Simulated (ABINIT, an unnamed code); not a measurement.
**NbC (Niobocarbide): phonons by linear response**

How does NbC (Niobocarbide) vibrate, and is this structure a minimum?

Program: ABINIT 10.8.3. Level of theory: DFT PBE, scalar-relativistic, plane waves, PseudoDojo norm-conserving pseudopotentials. Results are calculated unless marked as measured.

## 1. The starting structure

Symmetry: Fm-3m, No. 225, cubic system. The conventional cell has a = 4.469 Å, b = 4.469 Å, c = 4.469 Å, α = 90.00°, β = 90.00°, γ = 90.00°. Nb has 6 C at 2.23 Å nearest. Nearest to C lie 6 Nb at 2.23 Å. Farther neighbours are not listed.

## 2. A probe with smearing

A first run with smearing and empty bands tells whether the crystal has a gap, which decides between fixed occupations and smearing later on.

Contents of probe.abi:

```
# ground state
tolvrs 1.0d-08
prtden 1
prtwf 1

# basis, mesh and filling
ecut 37.0
ngkpt 8 8 8
nshiftk 1
shiftk 0.0 0.0 0.0
istwfk *1
occopt 7
tsmear 0.005
nband 15
nstep 100
diemac 9.0
prtebands 0
prtgsr 0

# cell and atoms
acell 5.971781949 5.971781949 5.971781949
rprim 
    0.0 0.7071067812 0.7071067812
    0.7071067812 0.0 0.7071067812
    0.7071067812 0.7071067812 0.0
ntypat 2
znucl 41 6
natom 2
typat 1 2
xred 
    0.0 0.0 0.0
    0.5 0.5 0.5
pp_dirpath "./pseudo"
pseudos "Nb.upf, C.upf"
```

On the command line:

```
OMP_NUM_THREADS=1 mpirun -n 4 abinit probe.abi > probe.log
```

Numbers of over 12 decimals in the logs are rounded to 6 here.

probe.abo, the main output file:

```text
[banners, grids, parts of the stress and lines that vanish by symmetry left out]
- input  file    -> probe.abi
- output file    -> probe.abo
- root for input  files -> probei
[...]
Symmetries : space group Fm -3 m (#225); Bravais cF (face-center cubic)
[...]
mpw =        1639          nfft =       46656          nkpt =          29
[...]
== DATASET  1 ==================================================================
[...]
cutoff_energies: {ecut:  37.0, pawecutdg:  -1.0, }
[...]
ETOT  1  -68.004197940203    -6.800E+01 1.015E-01 1.821E+03
 ETOT  2  -67.583485816433     4.207E-01 2.238E-02 4.180E+03
 ETOT  3  -68.347923754607    -7.644E-01 1.213E-02 7.834E+00
 ETOT  4  -68.348899668143    -9.759E-04 6.738E-03 3.688E+00
 ETOT  5  -68.348342736588     5.569E-04 1.845E-03 5.332E+00
[...]
ETOT  9  -68.349431117365    -7.081E-09 1.901E-05 9.241E-08
 ETOT 10  -68.349431117375    -9.649E-12 9.195E-06 8.647E-10
 At SCF step   10       vres2   =  8.65E-10 < tolvrs=  1.00E-08 =>converged.
[...]
sigma(1 1)= -9.63401909E-05  sigma(3 2)=  0.00000000E+00
  sigma(2 2)= -9.63401909E-05  sigma(3 1)=  0.00000000E+00
  sigma(3 3)= -9.63401909E-05  sigma(2 1)=  0.00000000E+00
[...]
convergence: {deltae: -9.649E-12, res2:  8.647E-10, residm:  9.195E-06, diffor: null, }
etotal    :  -6.83494311E+01
[...]
sigma(1 1)= -9.63401909E-05  sigma(3 2)=  0.00000000E+00
  sigma(2 2)= -9.63401909E-05  sigma(3 1)=  0.00000000E+00
  sigma(3 3)= -9.63401909E-05  sigma(2 1)=  0.00000000E+00
[...]
- sigma(1 1)= -2.83442627E+00  sigma(3 2)=  0.00000000E+00
- sigma(2 2)= -2.83442627E+00  sigma(3 1)=  0.00000000E+00
- sigma(3 3)= -2.83442627E+00  sigma(2 1)=  0.00000000E+00
[...]
fcart     -0.0000000000E+00 -0.0000000000E+00 -0.0000000000E+00
           strten     -9.6340190885E-05 -9.6340190885E-05 -9.6340190885E-05
================================================================================

[key lines of the parts left out:]
pressure_GPa:   2.8344E+00
```

Elapsed: 6.3 s, on 4 MPI ranks of Intel Xeon 6975P-C (Granite Rapids), shared host.

This step gave:

- volume per atom: 11.16 Å³
- pressure: 2.834 GPa
- gap on the k-mesh: 0 eV

No gap opens on this mesh, so smearing is kept; the printed pressure holds the stress of the finite basis too.

## 3. Relaxation

The harmonic expansion needs vanishing forces, and a free crystal bears no stress, so cell and atoms are brought to rest. Stress is more sensitive to the basis than forces are: the last 3 Ha under the cutoff are smoothed with ecutsm, and the cutoff is raised above that of the later runs.

Contents of relax.abi:

```
# relaxation
ionmov 2
optcell 2
dilatmx 1.08
ntime 40
tolmxf 1.0d-05
tolvrs 1.0d-14
prtwf 0
prtden 0
chksymtnons 0

# basis, mesh and filling
ecut 46.0
ecutsm 3.0
ngkpt 10 10 10
nshiftk 1
shiftk 0.0 0.0 0.0
istwfk *1
occopt 7
tsmear 0.01
nband 15
nstep 100
diemac 1000000.0
prtebands 0
prtgsr 0

# cell and atoms
acell 5.971781949 5.971781949 5.971781949
rprim 
    0.0 0.7071067812 0.7071067812
    0.7071067812 0.0 0.7071067812
    0.7071067812 0.7071067812 0.0
ntypat 2
znucl 41 6
natom 2
typat 1 2
xred 
    0.0 0.0 0.0
    0.5 0.5 0.5
pp_dirpath "./pseudo"
pseudos "Nb.upf, C.upf"
```

On the command line:

```
OMP_NUM_THREADS=1 mpirun -n 4 abinit relax.abi > relax.log
```

relax.abo, the main output file:

```text
[banners, grids, parts of the stress and lines that vanish by symmetry left out]
- input  file    -> relax.abi
- output file    -> relax.abo
- root for input  files -> relaxi
[...]
Symmetries : space group Fm -3 m (#225); Bravais cF (face-center cubic)
[...]
mpw =        2842          nfft =       64000          nkpt =          47
[...]
== DATASET  1 ==================================================================
[...]
cutoff_energies: {ecut:  46.0, pawecutdg:  -1.0, }
[...]
ETOT  1  -68.005445647530    -6.801E+01 1.232E-01 2.490E+03
 ETOT  2  -67.701433663135     3.040E-01 5.559E-02 4.818E+03
 ETOT  3  -68.349026870013    -6.476E-01 1.333E-02 1.130E+01
 ETOT  4  -68.350004450089    -9.776E-04 5.149E-03 5.108E+00
 ETOT  5  -68.349494962976     5.095E-04 1.598E-03 6.920E+00
[...]
At SCF step   12       vres2   =  9.40E-16 < tolvrs=  1.00E-14 =>converged.
[...]
sigma(1 1)= -1.20173095E-04  sigma(3 2)=  0.00000000E+00
  sigma(2 2)= -1.20173095E-04  sigma(3 1)=  0.00000000E+00
  sigma(3 3)= -1.20173095E-04  sigma(2 1)=  0.00000000E+00
[...]
convergence: {deltae: -3.695E-13, res2:  9.404E-16, residm:  1.211E-05, diffor: null, }
etotal    :  -6.83505335E+01
[...]
ETOT  1  -68.350026663556    -6.835E+01 1.840E-05 5.391E+00
[...]
At SCF step    9       vres2   =  1.32E-16 < tolvrs=  1.00E-14 =>converged.
[...]
sigma(1 1)= -7.30792761E-06  sigma(3 2)=  0.00000000E+00
  sigma(2 2)= -7.30792761E-06  sigma(3 1)=  0.00000000E+00
  sigma(3 3)= -7.30792761E-06  sigma(2 1)=  0.00000000E+00
[...]
convergence: {deltae: -5.969E-13, res2:  1.319E-16, residm:  7.932E-06, diffor: null, }
etotal    :  -6.83506368E+01
[...]
ETOT  1  -68.350634533661    -6.835E+01 9.179E-06 2.346E-02
[...]
At SCF step    8       vres2   =  2.26E-16 < tolvrs=  1.00E-14 =>converged.
[...]
sigma(1 1)= -1.07385973E-07  sigma(3 2)=  0.00000000E+00
  sigma(2 2)= -1.07385973E-07  sigma(3 1)=  0.00000000E+00
  sigma(3 3)= -1.07385973E-07  sigma(2 1)=  0.00000000E+00
[...]
convergence: {deltae:  9.805E-13, res2:  2.261E-16, residm:  1.908E-05, diffor: null, }
etotal    :  -6.83506372E+01
[...]
ETOT  1  -68.350637210121    -6.835E+01 2.237E-05 5.231E-06
[...]
ETOT  6  -68.350637210718     1.194E-12 2.919E-05 3.805E-14
 ETOT  7  -68.350637210717     9.095E-13 9.400E-05 4.294E-17
 At SCF step    7       vres2   =  4.29E-17 < tolvrs=  1.00E-14 =>converged.
[...]
sigma(1 1)= -9.78619338E-11  sigma(3 2)=  0.00000000E+00
  sigma(2 2)= -9.78619581E-11  sigma(3 1)=  0.00000000E+00
  sigma(3 3)= -9.78619581E-11  sigma(2 1)=  0.00000000E+00
[...]
convergence: {deltae:  9.095E-13, res2:  4.294E-17, residm:  9.400E-05, diffor: null, }
etotal    :  -6.83506372E+01
[...]
At Broyd/MD step   4, gradients are converged :
[...]
sigma(1 1)= -9.78619338E-11  sigma(3 2)=  0.00000000E+00
  sigma(2 2)= -9.78619581E-11  sigma(3 1)=  0.00000000E+00
  sigma(3 3)= -9.78619581E-11  sigma(2 1)=  0.00000000E+00
[...]
- sigma(1 1)= -2.87919750E-06  sigma(3 2)=  0.00000000E+00
- sigma(2 2)= -2.87919821E-06  sigma(3 1)=  0.00000000E+00
- sigma(3 3)= -2.87919821E-06  sigma(2 1)=  0.00000000E+00
[...]
fcart     -0.0000000000E+00 -0.0000000000E+00 -0.0000000000E+00
           strten     -9.7861933834E-11 -9.7861958120E-11 -9.7861958120E-11
================================================================================

[key lines of the parts left out:]
pressure_GPa:   2.8792E-06
Total energy (etotal) [Ha]= -6.83506372107169E+01
```

Wall time 40 s (4 MPI ranks).

Relaxation path:

| step | energy less that of the first step (eV) | largest force (eV/Å) | volume (Å³) |
| --- | --- | --- | --- |
| 1 | 0.0000 | 0.0000 | 22.32 |
| 2 | -0.0028 | 0.0000 | 22.56 |
| 3 | -0.0028 | 0.0000 | 22.57 |
| 4 | -0.0028 | 0.0000 | 22.57 |

| conventional cell, symmetrised | before | after | change |
| --- | --- | --- | --- |
| a (Å) | 4.469 | 4.486 | +0.4 % |
| b (Å) | 4.469 | 4.486 | +0.4 % |
| c (Å) | 4.469 | 4.486 | +0.4 % |
| volume (Å³/atom) | 11.16 | 11.29 | +1.2 % |

Final coordinates:

```cif
data_structure
_symmetry_space_group_name_H-M 'P 1'
_symmetry_Int_Tables_number 1
_cell_length_a 3.1723
_cell_length_b 3.1723
_cell_length_c 3.1723
_cell_angle_alpha 60.000
_cell_angle_beta 60.000
_cell_angle_gamma 60.000
_cell_volume 22.57
loop_
_atom_site_label
_atom_site_type_symbol
_atom_site_fract_x
_atom_site_fract_y
_atom_site_fract_z
_atom_site_occupancy
Nb1 Nb 0.00000 0.00000 0.00000 1
C2 C 0.50000 0.50000 0.50000 1
```

Read from the output:

| Item | Value |
| --- | --- |
| volume per atom | 11.29 Å³ |
| pressure | 2.88e-6 GPa |

The volume changes by +1.2 % in this run and stands +1.2 % from the first cell.

## 4. Self-consistent run for the response

First-order wavefunctions inherit every error of the ground state, hence the very tight tolvrs. Smearing stays on, as the first look found no gap above 0.3 eV.

Contents of gs.abi:

```
# ground state
tolvrs 1.0d-16
prtden 1
prtwf 1

# basis, mesh and filling
ecut 37.0
ngkpt 10 10 10
nshiftk 1
shiftk 0.0 0.0 0.0
istwfk *1
occopt 7
tsmear 0.01
nband 15
nstep 100
diemac 1000000.0
prtebands 0
prtgsr 0

# cell and atoms
acell 5.994742555 5.994742555 5.994742555
rprim 
    0.0 0.7071067812 0.7071067812
    0.7071067812 0.0 0.7071067812
    0.7071067812 0.7071067812 0.0
ntypat 2
znucl 41 6
natom 2
typat 1 2
xred 
    0.0 0.0 0.0
    0.5 0.5 0.5
pp_dirpath "./pseudo"
pseudos "Nb.upf, C.upf"
```

On the command line:

```
OMP_NUM_THREADS=1 mpirun -n 4 abinit gs.abi > gs.log
```

gs.abo, the main output file:

```text
[banners, grids, parts of the stress and lines that vanish by symmetry left out]
- input  file    -> gs.abi
- output file    -> gs.abo
- root for input  files -> gsi
[...]
Symmetries : space group Fm -3 m (#225); Bravais cF (face-center cubic)
[...]
mpw =        1660          nfft =       46656          nkpt =          47
[...]
== DATASET  1 ==================================================================
[...]
cutoff_energies: {ecut:  37.0, pawecutdg:  -1.0, }
[...]
ETOT  1  -68.002089831053    -6.800E+01 1.240E-01 1.831E+03
 ETOT  2  -67.679389274179     3.227E-01 8.397E-02 3.610E+03
 ETOT  3  -68.348772594245    -6.694E-01 1.179E-02 8.211E+00
 ETOT  4  -68.349805499656    -1.033E-03 2.748E-02 3.658E+00
 ETOT  5  -68.349257897304     5.476E-04 8.207E-04 5.170E+00
[...]
ETOT 12  -68.350330840383     1.663E-12 4.213E-05 8.739E-16
 ETOT 13  -68.350330840384    -1.435E-12 1.107E-04 1.885E-17
 At SCF step   13       vres2   =  1.88E-17 < tolvrs=  1.00E-16 =>converged.
[...]
sigma(1 1)=  2.53361349E-05  sigma(3 2)=  0.00000000E+00
  sigma(2 2)=  2.53361349E-05  sigma(3 1)=  0.00000000E+00
  sigma(3 3)=  2.53361349E-05  sigma(2 1)=  0.00000000E+00
[...]
convergence: {deltae: -1.435E-12, res2:  1.885E-17, residm:  1.107E-04, diffor: null, }
etotal    :  -6.83503308E+01
[...]
sigma(1 1)=  2.53361349E-05  sigma(3 2)=  0.00000000E+00
  sigma(2 2)=  2.53361349E-05  sigma(3 1)=  0.00000000E+00
  sigma(3 3)=  2.53361349E-05  sigma(2 1)=  0.00000000E+00
[...]
- sigma(1 1)=  7.45414823E-01  sigma(3 2)=  0.00000000E+00
- sigma(2 2)=  7.45414823E-01  sigma(3 1)=  0.00000000E+00
- sigma(3 3)=  7.45414823E-01  sigma(2 1)=  0.00000000E+00
[...]
fcart     -0.0000000000E+00 -0.0000000000E+00 -0.0000000000E+00
           strten      2.5336134879E-05  2.5336134879E-05  2.5336134879E-05
================================================================================

[key lines of the parts left out:]
pressure_GPa:  -7.4541E-01
```

The job ended after 10 s (4 MPI ranks; 41 s of CPU time).

This step gave:

- pressure: -0.7454 GPa

The cell stands at -0.75 GPa: the relaxation ran with a smoothed and higher cutoff, and the difference is a stress of the finite basis.

[end of part 1 of 4]

[Host names and launcher messages were left out of these logs when they were recorded.]

[Logs are printed without paths, hosts, clocks, repeated set-up lines and the standing remarks that a program may print on its own settings, such as how far it seeks lower states.]

[Hosts, paths, dates, database ids (printed as entryN), source tags and the programs' standing remarks are cut or masked in the printed files.]
